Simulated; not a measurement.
# I4/m (COD entry) Ti5Te4, size series (36 atoms): a short ab initio trajectory, part 4 of 4

Aim: follow I4/m (COD entry) Ti5Te4, size series (36 atoms) for a short time with forces from DFT, then look at structure and electrons in the last frame.

Kohn-Sham DFT, PBE, PAW (set soft_2), plane waves.

The cell: 20 Ti and 16 Te. The main run has no spin polarisation. No spin–orbit coupling is included.

So far. Step 3 (Dynamics at 600 K): Over the second half of 264 fs the temperature averages 534 K, rising from about 501 to 571 K (means over the first and last quarter of that half). The conserved energy stays within 0.044 meV/atom, peak to peak. From first frame to last Ti has the largest mean square displacement, 0.046 Å² at the end; the farthest move is 0.44 Å. The run spans 0.26 ps, too short for its means to be equilibrium values.

### Step 6. A run with a doubtful setting

The input is spoilt on purpose; the run shows how that looks.

This step: Kohn-Sham DFT, PBE, PAW (set soft_2), localised support functions (low).

input.yaml

```yaml
crystal:
  lattice:
    - [10.164, 0.0, 0.0]
    - [0.0, 10.164, 0.0]
    - [0.0, 0.0, 7.544]
  atoms:
    [... the 36 atom lines of step 5 ...]
kpoints:
  mp_grid: { grid: [1, 1, 2] }
hamiltonian:
  xc: pbe
scf:
  occupations: { method: gaussian, width: 0.025 }
  eigensolver: { kind: { support_functions: { accuracy: low } } }
  max_iter: 50
  mixing: { beta: 1.0, preconditioner: none, ndim: 1 }
output:
  forces: true
```

Run with:

```console
$ dft run input.yaml --threads 4 --pin off --max-ram 8192MiB --backend cpu --events-out ev --progress --plain --runs-dir out
```

Numbers of over 12 decimals in the logs are rounded to 6 here.

Log:

```text
Warning: scf.eigensolver.kind.support_functions: disabling space-group detection — the functions' gradient is summed over unrotated k-points, so no spatial operation reduces the k-mesh or symmetrises the density; time reversal is kept, so that k and −k are solved as one point where they differ and the mesh holds both, and exact exchange and, on two spinor components, a DFT+U term hold to it where the run has them: [...]
settings of this run that can trade accuracy for cost: scf.eigensolver.kind.support_functions; scf.eigensolver.kind.support_functions.accuracy: low [...]
Engine: dft, aarch64-unknown-linux-gnu
Pseudopotentials: kind: paw
Pseudopotential: Ti, paw, valence charge 12, recommended cutoff 420 eV (normal), Ti.paw
Pseudopotential: Te, paw, valence charge 16, recommended cutoff 420 eV (normal), Te.paw
[... 5 lines on functional and potentials left out ...]
Crystal: 36 atoms, lattice volume = 779.347 Å³
Basis set: ecut = 420 eV, 15185 PW (Γ), exchange–correlation on 144×144×108 points (8 copies of the dense FFT grid, shifted against one another)
Bands: 298, of which v1, the nominal top of the filled ones, is band 248 counted from 1 (247 counted from 0)
Symmetry: 1 space group operations
k-points: 2
[... 5 lines on functional and potentials left out ...]
Initial density: superposition of atomic densities (chi_scale 0.1, normalization cell, long waves kept (reshape's long-wave potential 0.15 eV rms))
Initial wavefunctions: pseudopotential atomic-orbital guess
Eigensolver: Support functions (low, 48×48×36 points, laid for a spacing of at most 0.228497 Å, radius 4.129094 Å, 1 species' potentials softened for the grid, 2 wholly corrected for its errors in the mean over positions, 2 with the egg-box correction, energy correction by stochastic trace)
Functional: x = pbe(κ = 0.804, μ = 0.219515), c = pbe(β = 0.066725)
SCF iter   1: F=—  HF=-161753.790658 eV  |F-HF|=—  |Δ(HF+E_count)|=         —  Δρ=1.47e-1  dr2=7.18e2  ethr=1.00e-1
SCF iter   2: F=—  HF=-164270.939775 eV  |F-HF|=—  |Δ(HF+E_count)|=    2.52e3  Δρ=6.39e-1  dr2=1.18e4  ethr=1.00e-1
SCF iter   3: F=—  HF=-189370.639729 eV  |F-HF|=—  |Δ(HF+E_count)|=    2.51e4  Δρ=1.74e0  dr2=8.67e4  ethr=1.00e-1
SCF iter   4: F=—  HF=-286021.167629 eV  |F-HF|=—  |Δ(HF+E_count)|=    9.67e4  Δρ=2.45e0  dr2=2.02e5  ethr=1.00e-1
SCF iter   5: F=—  HF=-337375.787650 eV  |F-HF|=—  |Δ(HF+E_count)|=    5.14e4  Δρ=2.44e0  dr2=2.75e5  ethr=1.00e-1
SCF iter   6: F=—  HF=-381780.558164 eV  |F-HF|=—  |Δ(HF+E_count)|=    4.44e4  Δρ=2.48e0  dr2=3.23e5  ethr=1.00e-1
SCF iter   7: F=—  HF=-389364.324196 eV  |F-HF|=—  |Δ(HF+E_count)|=    7.58e3  Δρ=2.51e0  dr2=3.30e5  ethr=1.00e-1
WARN: SCF iteration 7: the Harris–Foulkes energy stands at -3.8936e5 eV, against -161753.7907 eV at iteration 1 (that of least residual so far), and has stood under the runaway watch's bar for 3 iterations running; the SCF is not ended for it (`scf.max_iter` in the input reference has the rule and what to try)
SCF iter   8: F=—  HF=-380864.877377 eV  |F-HF|=—  |Δ(HF+E_count)|=    8.50e3  Δρ=2.50e0  dr2=3.15e5  ethr=1.00e-1
SCF iter   9: F=—  HF=-384041.378288 eV  |F-HF|=—  |Δ(HF+E_count)|=         —  Δρ=2.57e0  dr2=3.33e5  ethr=1.00e-1
SCF iter  10: F=—  HF=-414538.373761 eV  |F-HF|=—  |Δ(HF+E_count)|=    3.05e4  Δρ=2.65e0  dr2=3.60e5  ethr=1.00e-1
[...]
SCF iter  47: F=—  HF=-296044.887013 eV  |F-HF|=—  |Δ(HF+E_count)|=    4.22e4  Δρ=2.48e0  dr2=2.38e5  ethr=1.00e-1
SCF iter  48: F=—  HF=-333036.158233 eV  |F-HF|=—  |Δ(HF+E_count)|=    3.70e4  Δρ=2.51e0  dr2=2.35e5  ethr=1.00e-1
SCF iter  49: F=—  HF=-292470.157439 eV  |F-HF|=—  |Δ(HF+E_count)|=    4.06e4  Δρ=2.51e0  dr2=2.31e5  ethr=1.00e-1
SCF iter  50: F=—  HF=-328464.237814 eV  |F-HF|=—  |Δ(HF+E_count)|=    3.60e4  Δρ=2.51e0  dr2=2.29e5  ethr=1.00e-1
Error: did not converge after 50 iterations: dr2 = 2.29e5 (threshold 7.20e-6), under the density mixer `anderson`, which `scf.mixing.algorithm: auto` chose by the deck's other keys (type `scf.mixing.algorithm: anderson` to keep it); the orbitals of its last iteration put 2.32e0 electrons in one spin orbital (not within the limit of 2 on a converged state, `one_centre_occupation`), on the Te atom at site 28 (counted from 0), in its partial waves of l = 2; [...]
```

Run time: 2.2 min. Hardware: 4 threads of Arm Neoverse V2, shared host; peak memory 2.2 GiB.

Residual by cycle:

cycle, log10 residual and a bar from the least value:
```
        1        2.9 
        5        5.4 #############################
       10        5.6 ##############################
       14        5.6 ##############################
       19        5.6 ##############################
       23        5.5 #############################
       28        5.5 ##############################
       32        5.5 ##############################
       37        5.5 ##############################
       41        5.5 #############################
       46        5.4 ############################
       50        5.4 ############################
```

The run stopped without converging, so none of its numbers is a property of the system.

After 50 cycles the residual stands at 2.3e5, against 3.0e5 at cycle 26 and a least value of 718. The cap of 50 cycles in the input ended the loop.

The program's message: “Error: did not converge after 50 iterations: dr2 = 2.29e5 (threshold 7.20e-6), under the density mixer `anderson`, which `scf.mixing.algorithm: auto` chose by the deck's other keys (type `scf.mixing.a …”

The fault in the input: mixing far too strong (support_functions.accuracy = "low", scf.mixing.beta = 1.0, scf.mixing.ndim = 1 and scf.mixing.preconditioner = "none"). The fix is to take out the scf.mixing keys.

### Step 7. Other settings

Changed here: basis.ecutwfc = "500 eV", magnetization.spin_polarized = true and starting moments = "other".

This step: Kohn-Sham DFT, PBE, PAW (set soft_2), plane waves.

input.yaml

```yaml
crystal:
  lattice:
    - [10.164, 0.0, 0.0]
    - [0.0, 10.164, 0.0]
    - [0.0, 0.0, 7.544]
  atoms:
    - { symbol: Ti, position: [0.01003, 0.00704, 0.02587], spin: 0.2 }
    - { symbol: Ti, position: [0.5013, 0.49376, 0.27483], spin: 0.2 }
    - { symbol: Ti, position: [0.33311, 0.63563, 0.98581], spin: 0.2 }
    - { symbol: Ti, position: [0.66817, 0.38444, 0.98974], spin: 0.2 }
    [... 26 atom lines left out ...]
    - { symbol: Te, position: [0.26663, 0.056, 0.49699], spin: 0.2 }
    - { symbol: Te, position: [0.72625, 0.94676, 0.49143], spin: 0.2 }
    - { symbol: Te, position: [0.56118, 0.21818, 0.74316], spin: 0.2 }
    - { symbol: Te, position: [0.43928, 0.79602, 0.72914], spin: 0.2 }
    - { symbol: Te, position: [0.79217, 0.56058, 0.73702], spin: 0.2 }
    - { symbol: Te, position: [0.22359, 0.4511, 0.76527], spin: 0.2 }
kpoints:
  mp_grid: { grid: [1, 1, 2] }
hamiltonian:
  xc: pbe
scf:
  occupations: { method: gaussian, width: 0.025 }
output:
  forces: true
  stress: true
  populations: true
  dos:
    method: { smearing: { sigma: 0.15 } }
    de: 0.1
    projected: { site_lists: { Te: [Te], Ti: [Ti] } }
  eigenvalues: true
basis:
  ecutwfc: "500 eV"
magnetization:
  spin_polarized: true
```

Log:

```text
[...]
Crystal: 36 atoms, lattice volume = 779.347 Å³
Basis set: ecut = 500 eV, 19823 PW (Γ), exchange–correlation on 150×150×120 points (8 copies of the dense FFT grid, shifted against one another)
Bands: 302, of which v1, the nominal top of the filled ones, is band 248 counted from 1 (247 counted from 0)
Symmetry: 1 space group operations
[...]
k-points: 2
[...]
Starting moments: Σ|m| = 7.2 μB on 36 of 36 sites
[...]
SCF iter   1: F=—  HF=-161694.520138 eV  |F-HF|=—  |Δ(HF+E_count)|=         —  Δρ=2.07e-2 (↑2.07e-2 ↓1.91e-2)  dr2=6.70e1  dr2_m=2.16e-1  M=2.095 μB ∫|m|=2.159 μB  β_m=0.30  ethr=3.10e-3  ⟨swp⟩=6.0  Hψ=4433  notcnv=0
[...]
spin=Collinear: Kerker preconditioning applied to the charge; magnetization (m = ρ↑ − ρ↓) channel mixes plain (no charge-response kernel on spin).
SCF iter   2: F=—  HF=-161697.571311 eV  |F-HF|=—  |Δ(HF+E_count)|=    3.05e0  Δρ=1.63e-2 (↑1.63e-2 ↓1.54e-2)  dr2=5.01e1  dr2_m=1.15e-1  M=2.064 μB ∫|m|=2.154 μB  β_m=0.54  ethr=3.10e-3  ⟨swp⟩=2.0  Hψ=1424  notcnv=0  defer=179
SCF iter   3: F=—  HF=-161693.575243 eV  |F-HF|=—  |Δ(HF+E_count)|=    4.00e0  Δρ=5.10e-3 (↑5.10e-3 ↓5.03e-3)  dr2=3.28e0  dr2_m=8.37e-3  M=1.997 μB ∫|m|=2.639 μB  β_m=0.72  ethr=3.10e-3  ⟨swp⟩=3.2  Hψ=1568  notcnv=0  defer=179
[...]
SCF iter  21: F=—  HF=-161694.758055 eV  |F-HF|=—  |Δ(HF+E_count)|=   3.11e-9  Δρ=4.27e-7 (↑4.03e-7 ↓4.27e-7)  dr2=1.09e-8  dr2_m=2.52e-10  M=1.997 μB ∫|m|=3.146 μB  β_m=0.95  ethr=5.47e-12  ⟨swp⟩=2.0  Hψ=2195  notcnv=0  defer=178
SCF iter  22: F=-161694.758055 eV  HF=-161694.758055 eV  |F-HF|=1.36e-8  |Δ(HF+E_count)|=   1.92e-9  Δρ=4.69e-7 (↑4.69e-7 ↓3.99e-7)  dr2=1.49e-8  dr2_m=5.49e-11  M=1.997 μB ∫|m|=3.146 μB  ethr=2.20e-12  ⟨swp⟩=9.5  Hψ=6013  notcnv=0
SCF 1 converged in 22 iterations: F = -161694.758055 eV  dr2 = 1.49e-8
[...]
SCF converged after 22 iterations
Magnetization: 1.9970 μB (248.9985 up, 247.0015 down)
Absolute magnetization: 3.1778 μB (∫|ρ↑−ρ↓|, with the PAW one-centre terms)
[...]
Per-site moments (μB) at R_I (Å): [(0.082776, 1.065710), (0.047264, 1.135416), (0.167454, 1.071727), (0.094567, 1.126045), (0.172523, 1.111541), [...]
Free energy (F): -161694.758055 eV
[...]
Internal energy: -161694.754652 eV  (E = F + TS)
E sigma→0 (E₀):  -161694.756353 eV
Entropy (-TS):   -0.003403 eV (-0.095 meV/atom)
Fermi energy:    12.992317 eV
[...]
Σ components = -161694.758055   (vs F -161694.758055, Δ=0.00e0)
--- Forces (eV/Å), atoms counted from 1 ---
  atom   1  Ti    -1.83755162    -1.09627982    -0.08244790
  atom   2  Ti    -0.52873754     0.64148112    -0.19283179
  atom   3  Ti    -0.77374093    -1.16712088     0.05837866
  atom   4  Ti     0.80152656    -0.30238016     0.04480914
[...]
atom  36  Te    -0.07855693    -0.45668440    -0.77377581
  max |Σ_I F_I| component: 4.30e-5 eV/Å
--- Stress (GPa, compression-positive) ---
        2.214269       0.326128       0.422891
        0.326128       1.945069       1.207693
        0.422891       1.207693       3.828795
  P = ⅓ Tr σ = 2.6627 GPa (26.627 kbar)
--- Band table (eV) ---
[...]
--- Löwdin populations: 36 sites ---
  site symbol       q [e]    m [muB]
     0     Ti     11.7670     0.1097
     1     Ti     11.7756     0.0634
     2     Ti     11.6971     0.2258
[...]
35     Te     16.1527    -0.0035
  spilling = 0.007268 (of n_electrons = 496.000000)
```

The job ended after 89 s (4 threads; peak memory 4.6 GiB; 5.8 min of CPU time).

The program notes that starting moments were not kept.

Geometry and reference: those of the single point at the last frame.

Forces differ from those of the single point at the last frame by 42 meV/Å r.m.s., 6.3 % of their size; the energy by -1.7 meV/atom and the pressure by +0.034 GPa. It took 89 s and 22 cycles; the reference's time can't be set against it, since the two runs asked for unlike analyses.

### Step 8. Summary of results

| Item | Value |
| --- | --- |
| mean temperature, second half | 533.8 K |
| temperature swing, second half | 33.73 K |
| mean pressure, second half | 1.974 GPa |
| slope of the conserved energy against time, by least squares | 0.1175 meV/atom/ps |
| free energy per atom | -4491.5193 eV/atom |
| density | 6.39 g/cm³ |
| pressure | 2.629 GPa |
| r.m.s. force component | 0.66 eV/Å |
| wall time of the 5 DFT runs | 13 min |

**Reading.** Over the second half of 264 fs the temperature averages 534 K, rising from about 501 to 571 K (means over the first and last quarter of that half). The conserved energy stays within 0.044 meV/atom, peak to peak. The run spans 0.26 ps, too short for its means to be equilibrium values. 3 levels are partly filled, by over 2 % (on the run's k-points): at this level the cell shows no clear gap.

Caveats: The dynamics ran on a 1×1×1 mesh and the single point on 1×1×2, so their forces and energies differ by that too. The pressure of 2.6 GPa is that of one thermal frame at a volume set beforehand, without the kinetic term.

[Logs are printed without paths, hosts, clocks, repeated set-up lines and the standing remarks that a program may print on its own settings, such as how far it seeks lower states.]

[Hosts, paths, dates, database ids (printed as entryN), source tags and the programs' standing remarks are cut or masked in the printed files.]
